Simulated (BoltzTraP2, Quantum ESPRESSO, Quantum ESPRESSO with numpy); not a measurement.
# Band extrema and thermoelectric coefficients of HfS2, part 3 of 3

Wanted: the gap, valleys, effective masses and constant-relaxation-time transport of HfS2.

Quantum ESPRESSO 7.5; DFT PBE, scalar-relativistic, plane waves, PseudoDojo norm-conserving pseudopotentials.

So far, hole density-of-states mass at 300 K (m_e): step 8 (transport from the interpolated bands) 3.87.

### Step 9. The same bands in BoltzTraP2

BoltzTraP2 reads the same dense bands, as an independent check.

This step: DFT PBE, scalar-relativistic, plane waves, PseudoDojo norm-conserving pseudopotentials; rigid bands, constant relaxation time (BoltzTraP2 26.3.1).

Command:

```
> btp2 -vv -n 8 interpolate -m 5 -e -0.1 -E 0.1 x.save
> btp2 -vv -n 8 integrate interpolation.bt2 250:800:250
```

It took 7.3 s on 8 threads of Arm Neoverse N1, shared host; peak memory 0.27 GiB; 8.3 s of CPU time.

Resolved: 1.6 or more steps of the interpolation mesh to the thermal or Fermi wavevector, and some 400 points in the thermal shell; interpolated between the rows of .condtens and .halltens to the stated doping; y agrees with x. Transport, by row:

```
T (K)  doping (cm^-3, + holes)  mu - E_VBM (eV)  S x (uV/K)  S z (uV/K)  sigma/tau x (1/(Ω m s))  sigma/tau z (1/(Ω m s))  kappa_e/tau x (W/(m K s))  kappa_e/tau z (W/(m K s))  R_H xyz, B along z (cm³/C)  resolved by the mesh
  250                 -1.00e21            1.341       -71.1       -29.6                  5.78e19                  5.59e18                    3.39e14                    2.76e13                     -0.0024                    no
  250                 -3.00e20            1.268      -136.4         -94                  1.72e19                  2.66e18                    1.00e14                    1.20e13                    -0.00859                    no
  250                 -1.00e20            1.226      -194.6      -169.4                  5.92e18                  1.04e18                    3.38e13                    4.28e12                     -0.0253                    no
  250                 -3.00e19            1.192      -290.7        -265                  1.80e18                  3.33e17                    9.15e12                    1.30e12                     -0.0832                    no
  250                 -1.00e19            1.167      -385.5      -357.3                  5.96e17                  1.13e17                    2.90e12                    4.34e11                      -0.253                    no
  250                 -1.00e18            1.116      -584.4      -554.7                  5.91e16                  1.14e16                    2.82e11                    4.33e10                       -2.56                    no
  250                  1.00e18           0.1092       623.8       600.2                  1.65e16                  6.35e16                    9.28e10                    2.22e11                        5.48                    no
  250                  1.00e19           0.0589       426.3       401.6                  1.65e17                  6.36e17                    9.38e11                    2.24e12                        0.56                    no
  250                  3.00e19           0.0336       333.6       306.7                  4.98e17                  1.91e18                    2.86e12                    6.84e12                       0.196                    no
  250                  1.00e20           0.0022       237.2       203.7                  1.68e18                  6.32e18                    1.00e13                    2.39e13                      0.0688                    no
  250                  3.00e20          -0.0375       162.9       114.4                  5.45e18                  1.83e19                    3.30e13                    7.30e13                      0.0323                    no
  250                  1.00e21          -0.1183        80.6        42.9                  2.64e19                  4.34e19                    1.46e14                    2.60e14                      0.0125                    no
  500                 -1.00e21            1.328      -128.2         -67                  5.74e19                  4.69e18                    5.66e14                    3.71e13                     -0.0024                    no
  500                 -3.00e20             1.24      -212.5        -153                  1.74e19                  2.02e18                    1.72e14                    1.33e13                    -0.00815                   yes
  500                 -1.00e20            1.181      -297.9      -241.2                  5.83e18                  7.56e17                    5.81e13                    4.68e12                     -0.0247                   yes
  500                 -3.00e19            1.125        -398      -342.4                  1.75e18                  2.37e17                    1.74e13                    1.43e12                     -0.0824                   yes
  500                 -1.00e19            1.076      -491.6      -436.4                  5.84e17                  8.00e16                    5.81e12                    4.80e11                      -0.247                   yes
  500                 -1.00e18           0.9763      -689.5      -634.4                  5.84e16                  8.05e15                    5.79e11                    4.81e10                       -2.48                   yes
  500                  1.00e18           0.2504       723.2       658.6                  2.09e16                  5.52e16                    2.16e11                    3.47e11                          11                   yes
  500                  1.00e19           0.1507       525.1       460.2                  2.10e17                  5.51e17                    2.17e12                    3.48e12                         1.1                   yes
  500                  3.00e19           0.1021       430.8       365.6                  6.34e17                  1.64e18                    6.55e12                    1.05e13                       0.371                   yes
  500                  1.00e20           0.0459       328.5       262.1                  2.16e18                  5.39e18                    2.22e13                    3.55e13                       0.114                   yes
  500                  3.00e20          -0.0139       236.6         169                  6.91e18                  1.53e19                    6.96e13                    1.10e14                      0.0396                   yes
  500                  1.00e21          -0.1092         137        79.8                  2.77e19                  4.12e19                    2.75e14                    3.69e14                      0.0121                   yes
  750                 -1.00e21            1.308      -163.8       -97.8                  5.62e19                  3.95e18                    7.45e14                    4.00e13                    -0.00243                   yes
  750                 -3.00e20              1.2      -258.5      -191.5                  1.71e19                  1.56e18                    2.24e14                    1.32e13                    -0.00812                   yes
  750                 -1.00e20            1.119      -349.6      -283.1                  5.72e18                  5.66e17                    7.51e13                    4.55e12                     -0.0244                   yes
  750                 -3.00e19            1.038      -451.9      -385.6                  1.72e18                  1.75e17                    2.26e13                    1.39e12                     -0.0816                   yes
  750                 -1.00e19           0.9661      -546.1      -479.8                  5.73e17                  5.90e16                    7.54e12                    4.82e11                      -0.245                   yes
  750                 -1.00e18            0.817      -742.6      -651.9                  5.75e16                  6.01e15                    8.81e11                    2.68e11                       -2.44                   yes
  750                  1.00e18           0.4069       757.3       695.2                  2.47e16                  4.71e16                    6.41e11                    4.59e11                        11.8                   yes
  750                  1.00e19           0.2578       567.2       497.4                  2.46e17                  4.69e17                    3.37e12                    4.31e12                        1.19                   yes
  750                  3.00e19           0.1857       472.7       402.9                  7.42e17                  1.40e18                    1.01e13                    1.29e13                       0.397                   yes
  750                  1.00e20           0.1042         369       299.5                  2.51e18                  4.60e18                    3.40e13                    4.34e13                        0.12                   yes
  750                  3.00e20           0.0225       274.4       206.4                  7.81e18                  1.32e19                    1.05e14                    1.32e14                        0.04                   yes
  750                  1.00e21          -0.0925       170.6       111.2                  2.89e19                  3.72e19                    3.93e14                    4.41e14                      0.0119                   yes
```

### Step 10. Outcome

```
gap                                                      : 1.206 eV, indirect
valence-band maximum                                     : k = (0, 0.12, 0.01)
conduction-band minimum                                  : L
electron masses (mₑ)                                     : 0.261, 1.3, 3.18
electron valleys                                         : 3
hole valleys                                             : 6
hole masses along [100], from the top branch down (mₑ)   : 
hole masses along [001], from the top branch down (mₑ)   : 0.396
Seebeck coefficient at 300 K, n-type 1e19 cm⁻³ (x, y, z) : -414, -414, -381 µV/K
Seebeck coefficient at 300 K, p-type 1e19 cm⁻³ (x, y, z) : 453, 453, 415 µV/K
```

**Reading.** HfS2 has an indirect gap of 1.21 eV at this level, from k = (0, 0.12, 0.01) to L, with conductivity masses of 0.61 mₑ (from the curvature) for electrons and 0.86 mₑ (thermal average) for holes. The conduction valley is strongly anisotropic: its heaviest mass is 12 times its lightest. At 1e20 cm⁻³ and 300 K the power factor over τ is larger for electrons, by a factor of 1.2; equal relaxation times are assumed, which favours heavy bands. At low doping and high temperature, carriers excited across this gap cut the Seebeck coefficient and raise the Lorenz number. Between 1e17 and 1e18 cm⁻³ the Seebeck coefficient of holes falls by 198 µV/K, the (k/e) ln 10 = 198 µV/K a decade of a non-degenerate gas. Semilocal functionals usually give gaps that are too small, and light masses that are too light along with them. Spin–orbit coupling is left out, which can shift and split bands of the heavier elements.

Comparison with the measured values:

```
                 quantity  measured  PBE PseudoDojo norm-conserving, Quantum ESPRESSO
band gap (least gap) (eV)      1.96                                   1.21 (-0.75 eV)
```

Measured values from arxiv:2210.12074 (2022).

How well it matches: The band gap is off by -0.75 eV. Local and semilocal functionals usually give gaps below the measured ones. Spin-orbit coupling, left out here, can change the gap with such heavy elements. Zero-point and thermal motion shift the measured gap.

[Launcher and loader lines and one remark on files are left out of these logs.]

[Logs are printed without paths, hosts, clocks, repeated set-up lines and the standing remarks that a program may print on its own settings, such as how far it seeks lower states.]

[Hosts, paths, dates, database ids (printed as entryN), source tags and the programs' standing remarks are cut or masked in the printed files.]
